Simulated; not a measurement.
## GePt (Pnma): phonon-mediated transition temperature

What Tc do the phonons of GePt (Pnma) give, and how does it depend on μ*? The cell shown first is a relaxed one, from steps not shown here.

Method: DFT PBE, scalar-relativistic, plane waves, PAW; PAW set soft_1.

**Measured values to reproduce.**

“Strong Electron-Phonon Coupling Superconductivity Induced by a Low-lying Phonon in IrGe” (2018, arxiv:1803.07238) quotes from earlier work for PtGe (bulk crystal): superconducting transition temperature (previously reported Tc) 0.4 K.

Report form: the programs' logs are mostly left out.

## Step 1: The cell after earlier relaxation steps

It takes space group Pnma (No. 62, orthorhombic). The conventional cell has a = 5.811 Å, b = 3.768 Å, c = 6.163 Å, α = 90.00°, β = 90.00°, γ = 90.00°. Ge has 6 Pt at 2.51 to 2.71 Å nearest. Nearest to Pt lie 6 Ge at 2.51 to 2.71 Å. Farther neighbours are not listed.

## Step 2: Electron–phonon run: q 2×3×2, k 6×9×4, scattering 8×12×8

The run that gives the couplings also evaluates McMillan's and Allen and Dynes's formulas and, where asked, the Eliashberg equations, over a range of μ*.

input.yaml

```yaml
crystal:
  lattice:
    - [5.8106294146, 0.0, 0.0]
    - [0.0, 3.7683646212, 0.0]
    - [0.0, 0.0, 6.1629490459]
  atoms:
    - { symbol: Ge, position: [0.1862134098, 0.25, 0.5891374101] }
    - { symbol: Ge, position: [0.3137865902, 0.75, 0.0891374101] }
    - { symbol: Ge, position: [0.6862134098, 0.25, 0.9108625899] }
    - { symbol: Ge, position: [0.8137865902, 0.75, 0.4108625899] }
    - { symbol: Pt, position: [0.9979138969, 0.25, 0.1921197429] }
    - { symbol: Pt, position: [0.5020861031, 0.75, 0.6921197429] }
    - { symbol: Pt, position: [0.4979138969, 0.25, 0.3078802571] }
    - { symbol: Pt, position: [0.0020861031, 0.75, 0.8078802571] }
kpoints:
  mp_grid: { grid: [6, 9, 4] }
hamiltonian:
  xc: pbe
  pseudopotentials: { kind: paw, paw: { folder: soft_1 } }
scf:
  occupations: { method: methfessel_paxton, width: 0.2 }
output:
  eigenvalues: true
phonons:
  method: dfpt
  qmesh: [2, 3, 2]
  temperatures: { t_max: 1000, t_step: 50 }
  qpath:
    path:
      - [[0.0, 0.0, 0.0], [0.5, 0.0, 0.0], [0.5, 0.5, 0.0], [0.0, 0.5, 0.0], [0.0, 0.0, 0.0], [0.0, 0.0, 0.5], [0.5, 0.0, 0.5], [0.5, 0.5, 0.5], [0.0, 0.5, 0.5], [0.0, 0.0, 0.5]]
      - [[0.5, 0.0, 0.0], [0.5, 0.0, 0.5]]
    npoints: 6
  electrical_resistivity:
    mesh: [8, 12, 8]
    temperatures: [20.0, 50.0, 80.0, 100.0, 150.0, 200.0, 273.0, 300.0, 400.0, 500.0, 600.0, 800.0]
  superconductivity: { mesh: [8, 12, 8] }
```

On the command line:

```sh
> dft run input.yaml --threads 16 --pin off --max-ram 92160MiB --backend cuda --events-out ev --progress --plain --runs-dir out --max-vram 78GiB
```

Wall time 2.3 min (1 × NVIDIA GB200 with 16 threads of Arm Neoverse V2, shared host); peak memory 7.4 GiB.

This step gave:

```yaml
volume_per_atom: 16.87 Å³/atom
metallic_on_mesh: yes
gap_on_the_k_mesh: 0 eV
zero_point_energy: 0.1958 eV/cell
share_of_imaginary_modes_in_the_plain_interpolation_between_solved_wavevectors: 0
highest_frequency_solved_or_plainly_interpolated: 240.3 cm⁻¹
debye_temperature_second_moment: 269 K
resistivity_at_300_k: 25.58 μΩ cm, mean of the axes
coupling_constant_lambda: 0.3787
density_of_states_at_the_fermi_level: 1.075 states/eV a spin and cell
log_mean_phonon_energy_omega_log: 9.992 meV
transport_coupling_constant_lambda_tr: 0.4616, 0.37, 0.3879 (xx, yy, zz)
drude_plasma_energy: 4.091, 4.834, 4.119 eV (xx, yy, zz)
resistivity_times_mean_free_path: 19.16, 16.07, 20.12 × 10⁻¹⁶ Ω m² (xx, yy, zz)
second_moment_phonon_energy_omega: 12.31 meV
```

An empty cell: under 1 mK by a formula, or no transition down to the floor of the Eliashberg search. Transition temperatures:

```tsv
μ*	McMillan Tc (K)	Allen–Dynes Tc (K)	isotropic Fermi-surface Tc (K)	isotropic full bandwidth Tc (K)	anisotropic Fermi-surface Tc (K)	anisotropic full bandwidth Tc (K)	anisotropic narrow window Tc (K)
0.08	0.576	0.586	0.532	0.531	0.612	0.611	0.611
0.1	0.351	0.356	0.317	0.316	0.382	0.382	0.382
0.12	0.192	0.195	0.171	0.171	0.221	0.221	0.221
0.13	0.135	0.137	0.12	0.12	0.163	0.163	0.163
0.14	0.0912	0.0923	-	-	0.117	0.117	0.117
0.16	0.0353	0.0357	-	-	-	-	-
0.2	0.00182	0.00183	-	-	-	-	-
```

## Step 3: Coupling and resistivity: q 2×4×2, k 6×8×6, scattering 12×16×8

The next rung changes the q mesh, which sets the reach of the force constants and couplings; the k mesh of the density and its response; the scattering mesh, which samples the Fermi surface.

Edit input.yaml of step 2 so:

```diff
@@ -15,3 +15,3 @@
 kpoints:
-  mp_grid: { grid: [6, 9, 4] }
+  mp_grid: { grid: [6, 8, 6] }
 hamiltonian:
@@ -25,3 +25,3 @@
   method: dfpt
-  qmesh: [2, 3, 2]
+  qmesh: [2, 4, 2]
   temperatures: { t_max: 1000, t_step: 50 }
@@ -33,4 +33,4 @@
   electrical_resistivity:
-    mesh: [8, 12, 8]
+    mesh: [12, 16, 8]
     temperatures: [20.0, 50.0, 80.0, 100.0, 150.0, 200.0, 273.0, 300.0, 400.0, 500.0, 600.0, 800.0]
-  superconductivity: { mesh: [8, 12, 8] }
+  superconductivity: { mesh: [12, 16, 8] }
```

It took 3.3 min on 1 × NVIDIA GB200 with 16 threads; peak memory 9.4 GiB; 24 min of CPU time.

This step gave:

* zero point energy: 0.1955 eV/cell
* highest frequency, solved or plainly interpolated: 241.4 cm⁻¹
* resistivity at 300 K: 26.51 μΩ cm, mean of the axes
* coupling constant λ: 0.3773
* density of states at the Fermi level: 1.066 states/eV a spin and cell
* log mean phonon energy ħω_log: 9.947 meV
* transport coupling constant λ_tr: 0.4584, 0.3744, 0.387 (xx, yy, zz)
* Drude plasma energy: 4.029, 4.663, 4.07 eV (xx, yy, zz)
* resistivity times mean free path: 19.65, 16.49, 20.51 × 10⁻¹⁶ Ω m² (xx, yy, zz)
* second-moment phonon energy ħω₂: 12.29 meV

An empty cell: under 1 mK by a formula, or no transition down to the floor of the Eliashberg search. Transition temperatures:

```tsv
μ*	McMillan Tc (K)	Allen–Dynes Tc (K)	isotropic Fermi-surface Tc (K)	isotropic full bandwidth Tc (K)	anisotropic Fermi-surface Tc (K)	anisotropic full bandwidth Tc (K)	anisotropic narrow window Tc (K)
0.08	0.562	0.572	0.519	0.519	0.59	0.59	0.59
0.1	0.341	0.346	0.307	0.308	0.365	0.366	0.366
0.12	0.186	0.188	0.165	0.165	0.209	0.209	0.209
0.13	0.13	0.132	0.116	0.116	0.153	0.153	0.153
0.14	0.0874	0.0885	-	-	0.109	0.109	0.109
0.16	0.0335	0.0338	-	-	-	-	-
0.2	0.00165	0.00166	-	-	-	-	-
```

The Eliashberg function α²F has structure finer than the step of the table below, so its rows give means over 1 meV, whole bins alone (the curve runs from 0.117 to 29.8 meV). Peaks (meV: height): α²F 8.5: 0.340, 12.3: 0.219, 13.7: 0.169, 16.7: 0.064, 28.1: 0.106; α²F tr 8.5: 0.384, 12.0: 0.227, 13.7: 0.198, 16.7: 0.0679, 28.1: 0.0927.

The Eliashberg function α²F by phonon energy; means over each step:

```tsv
phonon energy (meV)	α²F	α²F tr
1	5.5e-5	1.1e-5
2	9.5e-4	4.5e-4
3	0.00308	0.00219
4	0.00864	0.00772
5	0.0415	0.0459
6	0.0754	0.0925
7	0.112	0.124
8	0.253	0.278
9	0.243	0.257
10	0.170	0.187
11	0.134	0.144
12	0.187	0.199
13	0.136	0.151
14	0.0953	0.108
15	0.0144	0.0153
16	0.0434	0.0444
17	0.0559	0.0556
18	0.0313	0.0296
19	0.0269	0.0257
20	0.0234	0.0255
21	0.0229	0.0234
22	0.0349	0.0314
23	0.0492	0.0521
24	0.0459	0.0482
25	0.0400	0.0370
26	0.0259	0.0224
27	0.0568	0.0538
28	0.0793	0.0720
29	0.0638	0.0666
```

The Eliashberg function α²F has structure finer than the step of the table below, so its rows give means over 1 meV, whole bins alone (the curve runs from 0.117 to 29.8 meV). Peaks (meV: height): α²F 8.5: 0.340, 12.3: 0.219, 13.7: 0.169, 16.7: 0.064, 28.1: 0.106; Ge 8.5: 0.056, 12.3: 0.0312, 13.7: 0.0382, 16.2: 0.0444, 22.8: 0.0459, 27.2: 0.0623, 28.1: 0.0973; Pt 8.5: 0.284, 12.3: 0.188.

Eliashberg function α²F against phonon energy; means over each step:

```tsv
phonon energy (meV)	α²F	Ge	Pt
1	5.5e-5	1.1e-5	4.4e-5
2	9.5e-4	2.5e-4	7.2e-4
3	0.00308	8.1e-4	0.00229
4	0.00864	0.00207	0.00659
5	0.0415	0.00703	0.0345
6	0.0754	0.0118	0.0636
7	0.112	0.0172	0.0947
8	0.253	0.0390	0.214
9	0.243	0.0366	0.206
10	0.170	0.0255	0.144
11	0.134	0.0194	0.114
12	0.187	0.0241	0.163
13	0.136	0.0227	0.113
14	0.0953	0.0214	0.0739
15	0.0144	0.00516	0.00918
16	0.0434	0.0324	0.0109
17	0.0559	0.0394	0.0166
18	0.0313	0.0260	0.00524
19	0.0269	0.0233	0.00365
20	0.0234	0.0203	0.00315
21	0.0229	0.0191	0.00373
22	0.0349	0.0300	0.00494
23	0.0492	0.0411	0.00806
24	0.0459	0.0384	0.00750
25	0.0400	0.0341	0.00588
26	0.0259	0.0224	0.00354
27	0.0568	0.0484	0.00838
28	0.0793	0.0719	0.00747
29	0.0638	0.0583	0.00553
```

Anisotropic full-bandwidth solution, weighted at the Fermi level. Gaps:

```tsv
mu*	T (K)	mean gap (meV)	5 % (meV)	95 % (meV)	mean Z
0.1	0.0914	0.0527	0.0391	0.0684	1.38
0.1	0.183	0.0501	0.0371	0.065	1.38
0.1	0.274	0.0402	0.0298	0.0521	1.38
0.1	0.329	0.0271	0.0201	0.0351	1.38
0.13	0.0382	0.0216	0.015	0.0293	1.38
0.13	0.0765	0.0205	0.0143	0.0278	1.38
0.13	0.115	0.0164	0.0114	0.0222	1.38
0.13	0.138	0.011	0.00769	0.0149	1.38
```

Table of dTc/da2F by phonon energy:

```tsv
phonon energy (meV)	dTc/da2F (K/meV)
1	-
2	1.96
3	1.48
4	1.19
5	0.996
6	0.855
7	0.748
8	0.664
9	0.596
10	0.540
11	0.492
12	0.452
13	0.417
14	0.386
15	0.359
16	0.336
17	0.315
18	0.297
19	0.279
20	0.264
21	0.250
22	0.238
23	0.226
24	0.215
25	0.205
26	0.196
27	0.188
28	0.180
29	0.172
```

The share of the Fermi-level states by lambda of a state:

```tsv
lambda of a state	share of the Fermi-level states
0.257	1.0e-4
0.273	0.0112
0.290	0.0404
0.306	0.0568
0.322	0.132
0.338	0.113
0.354	0.0999
0.370	0.113
0.387	0.0764
0.403	0.13
0.419	0.0513
0.435	0.0374
0.451	0.0659
0.467	0.0096
0.484	0.0211
0.500	0.0075
0.516	8.0e-4
0.532	0.0017
0.548	0.0147
0.564	0.0139
0.581	0.0031
0.597	0
0.613	1.0e-4
0.629	1.0e-4
```

## Step 4: What came out

| Quantity | Value |
| --- | --- |
| meshes | q 2×4×2, k 6×8×6, scattering 12×16×8 |
| coupling constant λ | 0.377 |
| log mean phonon energy ħω_log | 9.95 meV |
| Allen–Dynes Tc at μ* = 0.1 | 0.346 K |
| Allen–Dynes Tc at μ* = 0.13 | 0.132 K |
| anisotropic Eliashberg Tc at μ* = 0.1 | 0.366 K |
| anisotropic Eliashberg Tc at μ* = 0.13 | 0.153 K |

**Reading.** In the last run (PBE, q 2×4×2, k 6×8×6, scattering 12×16×8), with λ = 0.38 and ħω_log = 9.95 meV, Tc at μ* = 0.13 is 0.13 K by McMillan's formula, 0.13 K by Allen and Dynes's and 0.15 K by the anisotropic Eliashberg equations. Allen and Dynes's formula meets the measured 0.4 K at μ* near 0.09. Raising μ* from 0.10 to 0.16 lowers the Allen–Dynes value from 0.35 to 0.034 K. The mean gap at a quarter of Tc gives 2Δ/k_B Tc = 3.28, against 3.53 in weak-coupling theory. The gap spreads from 0.015 to 0.029 meV over nine tenths of the Fermi surface. By the run's own test the transition temperature is not converged in the fine mesh. The run's transport test calls it not converged in the mesh; ρ(300 K) moves by 10 % in the component that moves most. λ of these runs moves by 1 to 9 % between their two finest meshes, and Tc by more, so small gaps between the runs or to the measured value rank nothing. Over the runs, λ takes the values 0.379 and 0.377, in the order shown. No spin–orbit coupling, which matters for Pt. μ* is a typed number, phonons are harmonic, and spin fluctuations are left out; at μ* = 0.13 McMillan's formula turns 1 % in λ into about 8.8 % in Tc.

Comparison with the measured values:

| quantity | measured | Allen–Dynes, PBE, q 2×3×2, fine 8×12×8 | Eliashberg, PBE, q 2×3×2, fine 8×12×8 | Allen–Dynes, PBE, q 2×4×2, fine 12×16×8 | Eliashberg, PBE, q 2×4×2, fine 12×16×8 |
| --- | --- | --- | --- | --- | --- |
| superconducting transition temperature (μ* = 0.13) (kelvin) | 0.4 | 0.14 (-65.8 %) | 0.16 (-59.2 %) | 0.13 (-67.0 %) | 0.15 (-61.8 %) |

Measured values from arxiv:1803.07238 (2018).

How well it matches: For the superconducting transition temperature, of the levels listed nearest comes Eliashberg, PBE, q 2×3×2, fine 8×12×8 (-59.2 %, a clear miss) and farthest Allen–Dynes, PBE, q 2×4×2, fine 12×16×8 (-67.0 %, a clear miss). Limits of convergence are named above.

[Logs are printed without paths, hosts, clocks, repeated set-up lines and the standing remarks that a program may print on its own settings, such as how far it seeks lower states.]

[Hosts, paths, dates, database ids (printed as entryN), source tags and the programs' standing remarks are cut or masked in the printed files.]
